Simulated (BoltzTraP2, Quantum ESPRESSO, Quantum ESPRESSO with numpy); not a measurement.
# LiHF2: Seebeck coefficient, 300 K against p-type doping, fitted and tested on a withheld row

System: LiHF2, 1 Li, 1 H and 2 F in the cell, space group C2/m. Cell as run: a = 2.971, b = 2.971, c = 5.398 Å, angles 120.7, 120.7, 60.4°, 4 atoms. From the study “LiHF2: band edges, effective masses and transport”.

Method: DFT PBEsol, scalar-relativistic, plane waves, PseudoDojo norm-conserving pseudopotentials (Quantum ESPRESSO 7.5). Settings shared by all rows: cutoff 84 Ry. Semilocal functionals usually give gaps that are too small, and light masses that are too light along with them.

Mean of the diagonal.

Results; the value marked ? is withheld:

| p-type doping (cm⁻³) | Seebeck coefficient, 300 K (μV/K) |
| --- | --- |
| 1.000e17 | 1017.8 |
| 1.000e18 | 819.4 |
| 3.000e18 | 724.8 |
| 1.000e19 | 621.0 |
| 3.000e19 | ? |
| 1.000e20 | 423.2 |
| 3.000e20 | 329.7 |
| 1.000e21 | 230.1 |

What Seebeck coefficient, 300 K should the row at p-type doping = 3.000e19 cm⁻³ hold? Fit a suitable law to the other rows.

**Law.** For a non-degenerate semiconductor the Seebeck coefficient moves by (k/e) ln 10 = 198 μV/K for each decade of carriers, a straight line in log10 n. Only rows with |S| over 200 μV/K (a picked bound, near the onset of degeneracy) and past any maximum of |S| are used. In symbols, S = c0 + c1 log10 n, with Seebeck coefficient, 300 K in μV/K.

**Fit.** Least squares on 7 rows: the means are 19.1363 for log10 n and 595.143 for the value; the sums about the means are Sxx = 12.325 and Sxy = -2431.47. So c1 = Sxy/Sxx = -197.279 and c0 = 595.143 − c1 × 19.1363 = 4370.33.

| p-type doping (cm⁻³) | log10 n | computed | fit | computed − fit |
| --- | --- | --- | --- | --- |
| 1.000e17 | 17 | 1017.8 | 1016.59 | 1.21 |
| 1.000e18 | 18 | 819.4 | 819.31 | 0.09 |
| 3.000e18 | 18.477 | 724.8 | 725.21 | -0.41 |
| 1.000e19 | 19 | 621.0 | 622.03 | -1.03 |
| 1.000e20 | 20 | 423.2 | 424.75 | -1.55 |
| 3.000e20 | 20.477 | 329.7 | 330.65 | -0.95 |
| 1.000e21 | 21 | 230.1 | 227.47 | 2.63 |

The slope is -197 μV/K a decade, 99 % of the non-degenerate 198.

**Prediction.** At p-type doping = 3.000e19 cm⁻³, log10 n = 19.477, so the law predicts 527.93 μV/K. The computed value is 526.5 μV/K, 1.43 below the prediction (0.3 % of it). The row lies between fitted rows, so this is an interpolation. The miss is about equal to the rms residual of the fit, 1.36.

Measured cost of this study's runs, whether or not they are used above (Quantum ESPRESSO's pw.x, PBEsol, LiHF2, 4 atoms, cutoff 84 Ry), all on 4 MPI ranks of Arm Neoverse V2, shared host:

| run | k-mesh | dense mesh | runs | wall time |
| --- | --- | --- | --- | --- |
| SCF | 8×8×4 | – | 1 | 9.5 s |
| cell relaxation | 8×8×6 | – | 1 | 4.2 min |
| SCF | 8×8×6 | – | 1 | 15 s |
| states at fixed density | 12×12×6 | 12×12×6 | 1 | 22 s |
| bands at fixed density | – | – | 2 | 7.6 to 11 s each |

Each time is that of one step. Some steps read the files of earlier runs, which need not all be listed here.

[Hosts, paths, dates, database ids (printed as entryN), source tags and the programs' standing remarks are cut or masked in the printed files.]
